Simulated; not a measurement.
The system is Cr2CdS4, space group Fd-3m.

```xyz
14
Lattice="0.0000 5.1087 5.1087 5.1087 0.0000 5.1087 5.1087 5.1087 0.0000" Properties=species:S:1:pos:R:3 pbc="T T T"
Cr    6.3859    6.3859    6.3859
Cr    6.3859    3.8315    3.8315
Cr    3.8315    3.8315    6.3859
Cr    3.8315    6.3859    3.8315
Cd    0.0000    0.0000    0.0000
Cd    2.5543    2.5543    2.5543
S     3.9776    3.9776    3.9776
S     8.7941    6.5320    6.5320
S     6.2398    6.2398    3.9776
S     6.5320    8.7941    6.5320
S     3.9776    6.2398    6.2398
S     8.7941    8.7941    8.7941
S     6.2398    3.9776    6.2398
S     6.5320    6.5320    8.7941
```

Computed with an electronic-structure code: PBEsol with U = 3.5 eV on Cr d; plane-wave spin-polarised DFT, collinear, default PAW files, self-consistent single point. Settings: cutoff 420 eV, 6×6×6 k-mesh, Fermi-Dirac occupations, smearing width 0.1 eV, search for lower states off, initial order ferri +++-, supercell matrix ([1, 0, 0], [0, 1, 0], [0, 0, 1]), start orbitals matrices of the lowest run so far, PAW set soft 2, starting moments on Cr, summing to 6 μB. The run is spin-polarised. Functional: PBEsol with U = 3.5 eV on Cr d. The cell is a database entry; whether it is the phase that this substance takes at low temperature was not checked, so the results belong to this structure alone. The program's own search for lower states was off in the run that this rests on.

**Question.** What does the calculation give for the site moment?

The site moments add up to 5.30 μB, near the cell's 6.00 μB; the rest lies between the atoms. Of the site moment by atom, the largest in size is 2.92 μB, on Cr1.

Site moment by atom:

```
atom  site moment (μB)
 Cr1              2.92
 Cr2              2.92
 Cr3              2.92
 Cr4             -2.85
 Cd5              0.00
 Cd6              0.00
  S7             -0.05
  S8             -0.05
  S9             -0.05
 S10             -0.14
 S11             -0.05
 S12             -0.05
 S13             -0.14
 S14             -0.05
```

Measured cost: 62 s on 4 threads of Arm Neoverse V2, shared host (SCF, PBEsol+U, spin-polarised, Cr2CdS4, 14 atoms, k-mesh 6×6×6, cutoff 420 eV).

[Logs and program files are shortened in this print: banners, set-up blocks, solver, clock and traceback lines can be left out without a mark of their own.]

[Logs are printed without paths, hosts, clocks, repeated set-up lines and the standing remarks that a program may print on its own settings, such as how far it seeks lower states.]

[Hosts, paths, dates, database ids (printed as entryN), source tags and the programs' standing remarks are cut or masked in the printed files.]

[Where a cell is said to come from a database of computed structures, the database is the Materials Project.]
